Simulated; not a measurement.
# The vacancy V_Mg in MgO (Fm-3m) at charge −1

One charge state (−1) of a vacancy in MgO (Fm-3m), run in a cell of 54 host atoms with 1 Mg taken out.

Program: an electronic-structure code. Level of theory: plane-wave PAW DFT, r2SCAN; relaxation and single points of a defect supercell at fixed charge in a uniform background. Results are calculated unless marked as measured.

## Step 1: The structure

The cell holds 53 atoms: 26 Mg and 27 O. Its edges and angles: a = 8.658 Å, b = 8.658 Å, c = 8.658 Å, α = 60.0°, β = 60.0°, γ = 60.0°. It derives from MgO (space group Fm-3m). Nearest the centre at fractional (0.667, 0.667, 0.333): O28 at 2.04 Å, O32 at 2.04 Å, O44 at 2.04 Å, O34 at 2.04 Å, O50 at 2.04 Å, O46 at 2.04 Å, Mg15 at 2.89 Å, Mg39 at 2.89 Å. The cell carries charge −1.

Screening for the image-charge correction: ε∞ = 3.24, ε0 = 10.37, from a response run on this crystal (DFPT, PBEsol) at that run's own cell.

The relaxed host is scaled by −3.0 % along all axes; the dielectric constants are those of the unstrained host.

The cell's shortest repeat is 8.7 Å.

The run is spin-polarised, with the moment locked to 1 μB.

## Step 2: Geometry, r2SCAN

Random displacements of about 0.05 Å break the site symmetry at the start, so that the relaxation can reach a distorted minimum if there is one. Forces are taken at one point at (¼, ¼, ¼). The cell holds 1 electron more than the neutral one, with a uniform background that keeps it neutral on the whole. The electron count is odd, so at least one spin is unpaired; this run locks the moment at 1 μB.

qm1_M1.relax/input.yaml

```yaml
crystal:
  lattice:
    - [0.0, 6.12190562, 6.12190562]
    - [6.12190562, 0.0, 6.12190562]
    - [6.12190562, 6.12190562, 0.0]
  atoms:
    - { symbol: Mg, position: [0.0, 0.0, 0.0] }
    - { symbol: O, position: [0.16666667, 0.16666667, 0.16666667] }
    - { symbol: Mg, position: [0.0, 0.0, 0.33333333] }
    - { symbol: O, position: [0.16666667, 0.16666667, 0.5] }
    - { symbol: Mg, position: [0.0, 0.0, 0.66666667] }
    - { symbol: O, position: [0.16666667, 0.16666667, 0.83333333] }
    - { symbol: Mg, position: [0.0, 0.33333333, 0.0] }
    - { symbol: O, position: [0.16666667, 0.5, 0.16666667] }
    - { symbol: Mg, position: [0.0, 0.33333333, 0.33333333] }
    - { symbol: O, position: [0.16666667, 0.5, 0.5] }
    - { symbol: Mg, position: [0.0, 0.33333333, 0.66666667] }
    - { symbol: O, position: [0.16666667, 0.5, 0.83333333] }
    - { symbol: Mg, position: [0.0, 0.66666667, 0.0] }
    - { symbol: O, position: [0.16666667, 0.83333333, 0.16666667] }
    - { symbol: Mg, position: [0.0, 0.66666667, 0.33333333] }
    - { symbol: O, position: [0.16666667, 0.83333333, 0.5] }
    - { symbol: Mg, position: [0.0, 0.66666667, 0.66666667] }
    - { symbol: O, position: [0.16666667, 0.83333333, 0.83333333] }
    - { symbol: Mg, position: [0.33333333, 0.0, 0.0] }
    - { symbol: O, position: [0.5, 0.16666667, 0.16666667] }
    - { symbol: Mg, position: [0.33333333, 0.0, 0.33333333] }
    - { symbol: O, position: [0.5, 0.16666667, 0.5] }
    - { symbol: Mg, position: [0.33333333, 0.0, 0.66666667] }
    - { symbol: O, position: [0.5, 0.16666667, 0.83333333] }
    - { symbol: Mg, position: [0.33333333, 0.33333333, 0.0] }
    - { symbol: O, position: [0.5, 0.5, 0.16666667] }
    - { symbol: Mg, position: [0.33333333, 0.33333333, 0.33333333] }
    - { symbol: O, position: [0.5, 0.5, 0.5] }
    - { symbol: Mg, position: [0.33333333, 0.33333333, 0.66666667] }
    - { symbol: O, position: [0.5, 0.5, 0.83333333] }
    - { symbol: Mg, position: [0.33333333, 0.66666667, 0.0] }
    - { symbol: O, position: [0.5, 0.83333333, 0.16666667] }
    - { symbol: Mg, position: [0.33333333, 0.66666667, 0.33333333] }
    - { symbol: O, position: [0.5, 0.83333333, 0.5] }
    - { symbol: Mg, position: [0.33333333, 0.66666667, 0.66666667] }
    - { symbol: O, position: [0.5, 0.83333333, 0.83333333] }
    - { symbol: Mg, position: [0.66666667, 0.0, 0.0] }
    - { symbol: O, position: [0.83333333, 0.16666667, 0.16666667] }
    - { symbol: Mg, position: [0.66666667, 0.0, 0.33333333] }
    - { symbol: O, position: [0.83333333, 0.16666667, 0.5] }
    - { symbol: Mg, position: [0.66666667, 0.0, 0.66666667] }
    - { symbol: O, position: [0.83333333, 0.16666667, 0.83333333] }
    - { symbol: Mg, position: [0.66666667, 0.33333333, 0.0] }
    - { symbol: O, position: [0.83333333, 0.5, 0.16666667] }
    - { symbol: Mg, position: [0.66666667, 0.33333333, 0.33333333] }
    - { symbol: O, position: [0.83333333, 0.5, 0.5] }
    - { symbol: Mg, position: [0.66666667, 0.33333333, 0.66666667] }
    - { symbol: O, position: [0.83333333, 0.5, 0.83333333] }
    - { symbol: Mg, position: [0.66666667, 0.66666667, 0.0] }
    - { symbol: O, position: [0.83333333, 0.83333333, 0.16666667] }
    - { symbol: O, position: [0.83333333, 0.83333333, 0.5] }
    - { symbol: Mg, position: [0.66666667, 0.66666667, 0.66666667] }
    - { symbol: O, position: [0.83333333, 0.83333333, 0.83333333] }
  host:
    repeats: [3, 3, 3]
    atoms:
      - { symbol: Mg, position: [0.0, 0.0, 0.0] }
      - { symbol: O, position: [0.5, 0.5, 0.5] }
total_charge: -1
basis:
  ecutwfc: 500
  xc_grid: 2
hamiltonian:
  xc: r2scan
  pseudopotentials: { kind: paw, paw: { folder: soft_1 } }
kpoints:
  mp_grid: { grid: [1, 1, 1], shift: [0.25, 0.25, 0.25] }
magnetization:
  spin_polarized: true
  initial_magnetization: 1
  spin_locking: { lock_magnetization: hard }
scf:
  occupations: { method: fixed }
  max_iter: 100
output:
  forces: true
  charged_corrections:
    epsilon: 3.24
    static_epsilon: 10.37
    defect_position: [0.666667, 0.666667, 0.333333]
relax:
  f_tol: 0.02
  max_steps: 80
  random_displacement: { amplitude: 0.05, seed: 5395 }
checkpoint:
  write: "../qm1_M1.relax.run"
  compress: false
  write_wavefunctions: true
  write_every: 100000
```

Launch:

```sh
$ dft run input.yaml --threads 4 --pin off --max-ram 7536MiB --backend cpu --events-out ev --progress --plain --runs-dir out
```

Numbers of over 12 decimals in the logs are rounded to 6 here.

The program printed:

```text
[... repeated set-up lines and file paths are left out, and long positions are rounded to six places ...]
Warning: This run holds its total moment fixed (magnetization.spin_locking.lock_magnetization: hard) and mixes its density by anderson or broyden (scf.mixing.algorithm, typed or taken by auto). [...]
Engine: dft, aarch64-unknown-linux-gnu
Pseudopotentials: kind: paw
Pseudopotential: Mg, paw, valence charge 10, recommended cutoff 500 eV (meta_gga), soft_1/Mg.paw
Pseudopotential: O, paw, valence charge 6, recommended cutoff 500 eV (meta_gga), soft_1/O.paw
Functional definition: r2SCAN
  parameter k0 = 0.174
  parameter k1 = 0.065
  parameter a1 = 4.9479
  exchange = r2scan_x(k0 = k0, k1 = k1, a1 = a1)
  correlation = r2scan_c
Crystal: 53 atoms, lattice volume = 458.870 Å³
Basis set: ecut = 500 eV, 11575 PW (Γ), exchange–correlation on 128×128×128 points (8 copies of the dense FFT grid, shifted against one another)
Bands: 265, of which v1, the nominal top of the filled ones, is band 212 counted from 1 (211 counted from 0)
Symmetry: 1 space group operations
k-points: 1
Non-local potential: Mg, projectors of the file, l = 0: 3, l = 1: 2, l = 2: 1
Non-local potential: O, projectors of the file, l = 0: 2, l = 1: 2, l = 2: 1
PAW form: soft (Blöchl's): semilocal exchange-correlation on the pseudo side does not see the compensation charge
PAW frozen core: Mg, regenerated for the run's functional (the file was generated under x = pbe(κ = 0.804, μ = 0.219515), c = pbe(β = 0.066725))
PAW frozen core: O, regenerated for the run's functional (the file was generated under x = pbe(κ = 0.804, μ = 0.219515), c = pbe(β = 0.066725))
PAW one-centre angular grid: Mg, 302 points (default); XC on 224 Gauss nodes
PAW one-centre angular grid: O, 302 points (default); XC on 160 Gauss nodes
Initial density: superposition of atomic densities (chi_scale 0.1, normalization cell, long waves kept (reshape's long-wave potential 0.29 eV rms))
Starting moments: Σ|m| = 1 μB on 53 of 53 sites
Initial wavefunctions: pseudopotential atomic-orbital guess
Functional: x = r2scan, c = r2scan; τ floored in thin density (d = 2e-4 eV/Å³)
SCF iter   1: F=—  HF=-65494.296441 eV  |F-HF|=—  |Δ(HF+E_count)|=         —  Δρ=4.51e-2 (↑3.72e-2 ↓4.51e-2)  dr2=1.82e1  dr2_τ=6.77e-1  dr2_m=4.71e-1  M=1.000 μB ∫|m|=1.063 μB  β_m=1.20  ethr=3.10e-3  ⟨swp⟩=5.0  Hψ=1600  notcnv=0  defer=102
preconditioner: auto → Resta (q_TF=auto, 2.692 Å⁻¹)  ε∞=3.0  [insulator: Δε(μ)=0.276 eV  Ē_g=18.022 eV  n_scr=168 (ndim 8)  ℏωp=25.4 eV  f_vac=0.001  ε∞_Penn≈3.0]
spin=Collinear: Resta preconditioning applied to the charge; magnetization (m = ρ↑ − ρ↓) channel mixes plain (no charge-response kernel on spin).
SCF iter   2: F=—  HF=-65500.263351 eV  |F-HF|=—  |Δ(HF+E_count)|=    5.97e0  Δρ=2.82e-2 (↑2.82e-2 ↓2.74e-2)  dr2=9.01e0  dr2_τ=8.38e-2  dr2_m=6.24e-3  M=1.000 μB ∫|m|=1.157 μB  β_m=1.20  ethr=3.10e-3  ⟨swp⟩=2.5  Hψ=843  notcnv=0  defer=102  κ⁻¹=1.0e0(r=1)
SCF iter   3: F=—  HF=-65504.089328 eV  |F-HF|=—  |Δ(HF+E_count)|=    3.83e0  Δρ=2.98e-2 (↑1.22e-2 ↓2.98e-2)  dr2=6.04e0  dr2_τ=1.20e-1  dr2_m=7.25e-1  M=1.000 μB ∫|m|=1.276 μB  β_m=1.20  ethr=2.13e-3  ⟨swp⟩=2.0  Hψ=800  notcnv=0  defer=102  κ⁻¹=1.2e-1(r=2)
SCF iter   4: F=—  HF=-65504.218334 eV  |F-HF|=—  |Δ(HF+E_count)|=   1.29e-1  Δρ=2.16e-2 (↑1.17e-2 ↓2.16e-2)  dr2=4.16e0  dr2_τ=5.53e-2  dr2_m=2.47e-1  M=1.000 μB ∫|m|=1.221 μB  β_m=1.20  ethr=1.43e-3  ⟨swp⟩=2.0  Hψ=655  notcnv=0  defer=102  κ⁻¹=1.5e-2(r=3)
SCF iter   5: F=—  HF=-65505.071583 eV  |F-HF|=—  |Δ(HF+E_count)|=   8.53e-1  Δρ=2.16e-2 (↑6.17e-3 ↓2.16e-2)  dr2=2.73e0  dr2_τ=6.56e-2  dr2_m=4.74e-1  M=1.000 μB ∫|m|=1.228 μB  β_m=1.20  ethr=9.84e-4  ⟨swp⟩=3.0  Hψ=618  notcnv=0  defer=103  κ⁻¹=3.2e-3(r=4)
SCF iter   6: F=—  HF=-65505.083729 eV  |F-HF|=—  |Δ(HF+E_count)|=   1.21e-2  Δρ=1.30e-2 (↑4.32e-3 ↓1.30e-2)  dr2=1.33e0  dr2_τ=1.66e-2  dr2_m=1.31e-1  M=1.000 μB ∫|m|=1.177 μB  β_m=1.20  ethr=6.45e-4  ⟨swp⟩=2.0  Hψ=657  notcnv=0  defer=103  κ⁻¹=3.0e-3(r=5)
SCF iter   7: F=—  HF=-65505.115638 eV  |F-HF|=—  |Δ(HF+E_count)|=   3.19e-2  Δρ=1.54e-2 (↑4.35e-3 ↓1.54e-2)  dr2=1.74e0  dr2_τ=2.39e-2  dr2_m=2.02e-1  M=1.000 μB ∫|m|=1.188 μB  β_m=1.20  ethr=3.15e-4  ⟨swp⟩=1.0  Hψ=439  notcnv=0  defer=95  κ⁻¹=9.0e-4(r=6)
SCF iter   8: F=—  HF=-65505.112863 eV  |F-HF|=—  |Δ(HF+E_count)|=   2.78e-3  Δρ=1.21e-2 (↑2.89e-3 ↓1.21e-2)  dr2=8.23e-1  dr2_τ=1.65e-2  dr2_m=1.48e-1  M=1.000 μB ∫|m|=1.170 μB  β_m=1.20  ethr=3.15e-4  ⟨swp⟩=2.0  Hψ=537  notcnv=0  defer=103  κ⁻¹=1.8e-4(r=7)
SCF iter   9: F=—  HF=-65505.111534 eV  |F-HF|=—  |Δ(HF+E_count)|=   1.33e-3  Δρ=5.20e-3 (↑2.58e-3 ↓5.20e-3)  dr2=1.97e-1  dr2_τ=2.84e-3  dr2_m=1.98e-2  M=1.000 μB ∫|m|=1.141 μB  β_m=1.20  ethr=1.95e-4  ⟨swp⟩=1.5  Hψ=503  notcnv=0  defer=101  κ⁻¹=1.1e-4(r=8)
SCF iter  10: F=—  HF=-65505.184722 eV  |F-HF|=—  |Δ(HF+E_count)|=   7.32e-2  Δρ=1.39e-2 (↑1.75e-3 ↓1.39e-2)  dr2=1.17e0  dr2_τ=2.09e-2  dr2_m=2.01e-1  M=1.000 μB ∫|m|=1.166 μB  β_m=1.20  ethr=4.67e-5  ⟨swp⟩=3.0  Hψ=619  notcnv=0  defer=103  κ⁻¹=9.1e-5(r=8)
SCF iter  11: F=—  HF=-65505.161887 eV  |F-HF|=—  |Δ(HF+E_count)|=   2.28e-2  Δρ=1.17e-2 (↑1.16e-3 ↓1.17e-2)  dr2=8.41e-1  dr2_τ=1.41e-2  dr2_m=1.43e-1  M=1.000 μB ∫|m|=1.166 μB  β_m=1.20  ethr=4.67e-5  ⟨swp⟩=2.5  Hψ=616  notcnv=0  defer=103  κ⁻¹=1.5e-4(r=8)
SCF iter  12: F=—  HF=-65505.148039 eV  |F-HF|=—  |Δ(HF+E_count)|=   1.38e-2  Δρ=7.09e-3 (↑1.15e-3 ↓7.09e-3)  dr2=3.13e-1  dr2_τ=5.15e-3  dr2_m=5.12e-2  M=1.000 μB ∫|m|=1.145 μB  β_m=1.20  ethr=4.67e-5  ⟨swp⟩=1.5  Hψ=502  notcnv=0  defer=102  κ⁻¹=1.0e-4(r=8)
SCF iter  13: F=—  HF=-65505.150776 eV  |F-HF|=—  |Δ(HF+E_count)|=   2.74e-3  Δρ=9.83e-3 (↑1.16e-3 ↓9.83e-3)  dr2=6.06e-1  dr2_τ=9.96e-3  dr2_m=1.00e-1  M=1.000 μB ∫|m|=1.156 μB  β_m=1.20  ethr=4.67e-5  ⟨swp⟩=1.0  Hψ=439  notcnv=0  defer=94  κ⁻¹=1.1e-4(r=8)
SCF iter  14: F=—  HF=-65505.154870 eV  |F-HF|=—  |Δ(HF+E_count)|=   4.09e-3  Δρ=1.00e-2 (↑8.49e-4 ↓1.00e-2)  dr2=5.82e-1  dr2_τ=1.04e-2  dr2_m=1.05e-1  M=1.000 μB ∫|m|=1.163 μB  β_m=1.20  ethr=4.67e-5  ⟨swp⟩=2.0  Hψ=537  notcnv=0  defer=103  κ⁻¹=1.0e-4(r=8)
SCF iter  15: F=—  HF=-65505.146815 eV  |F-HF|=—  |Δ(HF+E_count)|=   8.05e-3  Δρ=4.24e-3 (↑5.07e-4 ↓4.24e-3)  dr2=1.06e-1  dr2_τ=1.87e-3  dr2_m=1.83e-2  M=1.000 μB ∫|m|=1.136 μB  β_m=1.20  ethr=4.67e-5  ⟨swp⟩=2.0  Hψ=446  notcnv=0  defer=103  κ⁻¹=1.1e-4(r=8)
SCF iter  16: F=—  HF=-65505.147012 eV  |F-HF|=—  |Δ(HF+E_count)|=   1.96e-4  Δρ=2.47e-3 (↑3.34e-4 ↓2.47e-3)  dr2=3.52e-2  dr2_τ=6.02e-4  dr2_m=6.33e-3  M=1.000 μB ∫|m|=1.135 μB  β_m=1.20  ethr=2.50e-5  ⟨swp⟩=2.0  Hψ=447  notcnv=0  defer=101  κ⁻¹=1.3e-4(r=8)
[...]
SCF iter   9: F=—  HF=-65507.265201 eV  |F-HF|=—  |Δ(HF+E_count)|=   4.84e-7  Δρ=4.78e-5 (↑2.26e-5 ↓4.78e-5)  dr2=1.61e-5  dr2_τ=2.78e-7  dr2_m=2.40e-6  M=1.000 μB ∫|m|=1.150 μB  β_m=1.20  ethr=1.87e-8  ⟨swp⟩=1.5  Hψ=440  notcnv=0  defer=91  κ⁻¹=2.0e-5(r=8)
SCF iter  10: F=—  HF=-65507.265202 eV  |F-HF|=—  |Δ(HF+E_count)|=   7.93e-7  Δρ=3.40e-5 (↑1.30e-5 ↓3.40e-5)  dr2=6.79e-6  dr2_τ=1.52e-7  dr2_m=1.15e-6  M=1.000 μB ∫|m|=1.150 μB  β_m=1.20  ethr=3.80e-9  ⟨swp⟩=2.5  Hψ=623  notcnv=0  defer=91  κ⁻¹=9.1e-6(r=8)
SCF iter  11: F=—  HF=-65507.265202 eV  |F-HF|=—  |Δ(HF+E_count)|=   1.28e-7  Δρ=2.24e-5 (↑7.56e-6 ↓2.24e-5)  dr2=2.28e-6  dr2_τ=4.90e-8  dr2_m=4.00e-7  M=1.000 μB ∫|m|=1.150 μB  β_m=1.20  ethr=1.60e-9  ⟨swp⟩=2.0  Hψ=542  notcnv=0  defer=91  κ⁻¹=8.9e-6(r=8)
SCF iter  12: F=—  HF=-65507.265202 eV  |F-HF|=—  |Δ(HF+E_count)|=   1.59e-7  Δρ=2.31e-5 (↑5.33e-6 ↓2.31e-5)  dr2=2.86e-6  dr2_τ=5.03e-8  dr2_m=4.62e-7  M=1.000 μB ∫|m|=1.150 μB  β_m=1.20  ethr=5.38e-10  ⟨swp⟩=2.0  Hψ=532  notcnv=0  defer=91  κ⁻¹=3.6e-6(r=8)
SCF iter  13: F=—  HF=-65507.265202 eV  |F-HF|=—  |Δ(HF+E_count)|=   8.96e-8  Δρ=6.40e-6 (↑1.95e-6 ↓6.40e-6)  dr2=2.01e-7  dr2_τ=3.74e-9  dr2_m=3.60e-8  M=1.000 μB ∫|m|=1.150 μB  β_m=1.20  ethr=5.38e-10  ⟨swp⟩=2.0  Hψ=582  notcnv=0  defer=91  κ⁻¹=9.8e-7(r=8)
SCF iter  14: F=—  HF=-65507.265202 eV  |F-HF|=—  |Δ(HF+E_count)|=   1.59e-8  Δρ=2.29e-6 (↑8.71e-7 ↓2.29e-6)  dr2=4.06e-8  dr2_τ=6.76e-10  dr2_m=5.06e-9  M=1.000 μB ∫|m|=1.150 μB  β_m=1.20  ethr=2.36e-11  ⟨swp⟩=4.0  Hψ=1254  notcnv=0  κ⁻¹=7.0e-6(r=8)
SCF iter  15: F=-65507.265202 eV  HF=-65507.265202 eV  |F-HF|=1.82e-10  |Δ(HF+E_count)|=   1.65e-9  Δρ=7.49e-7 (↑4.99e-7 ↓7.49e-7)  dr2=3.98e-9  dr2_τ=8.06e-11  dr2_m=2.76e-10  M=1.000 μB ∫|m|=1.150 μB  ethr=9.60e-12  ⟨swp⟩=2.5  Hψ=1002  notcnv=0
SCF 17 converged in 15 iterations: F = -65507.265202 eV  dr2 = 3.98e-9
relax step  17: F+E_penalty+E_count = -65507.26520215 eV  Δ(F+E_penalty+E_count) = -3.853e-5 eV  max|allowed force component| = 6.120e-3 eV/Å  Δτ_max = 0.0021 Å  (15 SCF iters, accepted)
NSCF: frozen V_eff on 1 k-points
the band table was solved once a step of the walk had ended and its energy, with any forces and stress, was formed, with the checks that follow a solve (2264 applications of the Hamiltonian). They found nothing against the state; [...]
iter 1 solved again at ethr=1.00e-12 eV; its pass at ethr=3.10e-3 eV (dr2=4.11e-9 eV) is discarded
SCF iter   1: F=—  HF=-65507.265202 eV  |F-HF|=—  |Δ(HF+E_count)|=         —  Δρ=7.50e-7 (↑4.99e-7 ↓7.50e-7)  dr2=3.99e-9  dr2_τ=8.10e-11  dr2_m=2.75e-10  M=1.000 μB ∫|m|=1.150 μB  β_m=1.20  ethr=1.00e-12  ⟨swp⟩=2.0  Hψ=1828  notcnv=0
SCF iter   2: F=-65507.265202 eV  HF=-65507.265202 eV  |F-HF|=4.00e-10  |Δ(HF+E_count)|=  4.80e-10  Δρ=5.82e-7 (↑4.19e-7 ↓5.82e-7)  dr2=1.98e-9  dr2_τ=6.33e-11  dr2_m=3.00e-10  M=1.000 μB ∫|m|=1.150 μB  ethr=1.00e-12  ⟨swp⟩=2.0  Hψ=933  notcnv=0
SCF 18 converged in 2 iterations: F = -65507.265202 eV  dr2 = 1.98e-9
NSCF: frozen V_eff on 1 k-points
the band table was solved once a step of the walk had ended and its energy, with any forces and stress, was formed, with the checks that follow a solve (1585 applications of the Hamiltonian). They found nothing against the state; [...]
SCF converged after 2 iterations
Stability not checked: this state was not tested for a lower state beside it, because the mixer in use, unlike msr1, does not test its closes by its own steps (another_mixer; see scf.mixing.algorithm and scf.lower_state_search)
Magnetization: 1.0000 μB (212.0000 up, 211.0000 down)
Absolute magnetization: 1.1488 μB (∫|ρ↑−ρ↓|, with the PAW one-centre terms)
Spin contamination: 0.0015 ħ² per cell (⟨S²⟩ above its minimum at these occupations)
Per-site moments (μB) at R_I (Å): [(0.000751463, 0.812292), (0.010263, 0.840072), (-9.29569402421382e-5, 0.840695), [... 50 left out ...]
Free energy (F): -65507.265202 eV
Harris-Foulkes:  -65507.265202 eV  (|F-HF|=4.00e-10)
Internal energy: -65507.265202 eV  (E = F + TS)
E sigma→0 (E₀):  -65507.265202 eV
Fermi energy:    8.633706 (↑ 8.550365, ↓ 8.633706) eV
--- Per-component energies (eV) ---
  E_band       = -7778.305295
  E_kinetic    = 6612.219815
  E_local      = -43914.862534  (includes V_loc(G=0)·N_el)
  E_nonlocal   = 6474.205502
  E_hartree    = 14675.311073
  E_xc         = -2667.316519
  E_vxc        = -3839.341210  (∫ρ·V_xc dr)
  E_paw        = -12358.274861  (= ΣΔE_a)
  E_vpaw       = -2703.867251  (= ΣTr[D̂ρ^β])
  E_aug_tail   = 0.007381  (compensation charges beyond the density's cutoff)
  E_vtau       = 242.710805  (kinetic-family band-sum trace: ∫τ·v_τ [+ j·A + Jᵃ·Aᵃ] dr)
  E_ewald      = -34327.011239
  E_core_change = -1.543820  (= ΣΔE_core)
  E_smearing   = -0.000000  (= −TS)
  E_closure    = -0.000000  (closes the sum)
  E_deformation_potential = -19.563667  (in the stress; not in F)
  Σ components = -65507.265202   (vs F -65507.265202, Δ=0.00e0)
--- Forces (eV/Å), atoms counted from 1 ---
  atom   1  Mg    -0.00262586    -0.00276831    -0.00336402
  atom   2  O     -0.00093075     0.00185294    -0.00183481
  [... 25 atoms left out ...]
  atom  28  O     -0.00166208    -0.00210339    -0.00389831
  [... 3 atoms left out ...]
  atom  32  O      0.00389474     0.00103694    -0.00286774
  [... 1 atom left out ...]
  atom  34  O      0.00194040    -0.00401410     0.00292638
  atom  35  Mg     0.00124325     0.00163481    -0.00150550
  [... 8 atoms left out ...]
  atom  44  O     -0.00123882     0.00290714    -0.00149810
  atom  45  Mg     0.00538230    -0.00048653    -0.00108422
  atom  46  O     -0.00197101    -0.00225430     0.00222893
  atom  47  Mg     0.00454392    -0.00039756    -0.00208065
  [... 2 atoms left out ...]
  atom  50  O      0.00172969     0.00061200     0.00090269
  [... 1 atom left out ...]
  atom  52  Mg     0.00267898     0.00172452    -0.00112076
  [... 1 atom left out ...]
  max |Σ_I F_I| component: 9.06e-3 eV/Å
--- Charged-cell corrections in eV (Makov–Payne, q = -1.000 e, ε = 10.370) ---
  F (periodic)     = -65507.265202  (uncorrected; the corrections below are reported, never added to it)
  E_corr1          = +0.259988  (monopole, q²α_M/2εL)
  F Makov-Payne    = -65507.005215  (F + E_corr1; no measured alignment; for a localised charge, not one spread in a band: unchecked)
  no potential alignment in this run, which stands beside a crystal: run the host's input off dft write-host-input, and read the two finished runs by dft place-levels (neither reads a slab, a wire or a sheet, whose cell leaves a vacuum)
--- Band table (eV) ---
  k-point 0 ↑: bands = ["-66.3221", "-66.3219", "-66.3185", "-66.3183", [... 257 left out ...] "22.8791", "22.8968", "22.9964", "23.1320"]
  k-point 0 ↓: bands = ["-66.3223", "-66.3222", "-66.3187", "-66.3186", [... 257 left out ...] "22.9221", "22.9381", "23.0189", "23.1504"]
--- Relaxed structure (17 steps of the walk, 15 accepted, 0 SCFs on fresh bases) ---
  F+E_penalty+E_count = -65507.26520215 eV   max|allowed force component| = 6.120e-3 eV/Å
  atoms:
    - { symbol: Mg, position: [-4.5545567660737344e-5, 0.001424, -1.798973360967772e-5] }
    - { symbol: O, position: [0.165684, 0.167241, 0.167122] }
    [... 25 atoms left out ...]
    - { symbol: O, position: [0.492269, 0.493595, 0.506952] }
    [... 3 atoms left out ...]
    - { symbol: O, position: [0.491289, 0.841554, 0.158569] }
    [... 1 atom left out ...]
    - { symbol: O, position: [0.491390, 0.841254, 0.508305] }
    - { symbol: Mg, position: [0.339852, 0.667614, 0.659278] }
    [... 8 atoms left out ...]
    - { symbol: O, position: [0.840060, 0.492795, 0.158753] }
    - { symbol: Mg, position: [0.666302, 0.340029, 0.332891] }
    - { symbol: O, position: [0.840199, 0.492489, 0.508479] }
    - { symbol: Mg, position: [0.666461, 0.341064, 0.659297] }
    [... 2 atoms left out ...]
    - { symbol: O, position: [0.839243, 0.840474, 0.160063] }
    [... 1 atom left out ...]
    - { symbol: Mg, position: [0.665844, 0.666946, 0.659260] }
    [... 1 atom left out ...]
```

Elapsed: 9.8 min, on 4 threads of Arm Neoverse V1, shared host; peak memory 2.1 GiB.

(Part 1 of 2 ends here.)

[Logs are printed without paths, hosts, clocks, repeated set-up lines and the standing remarks that a program may print on its own settings, such as how far it seeks lower states.]

[Hosts, paths, dates, database ids (printed as entryN), source tags and the programs' standing remarks are cut or masked in the printed files.]

[A defect's name tells the site on which it was built; relaxed atoms can leave that site.]

[For some hosts the program warned that the k-mesh of the response run may be too coarse for force constants and the static dielectric constant; such warnings are not shown here.]
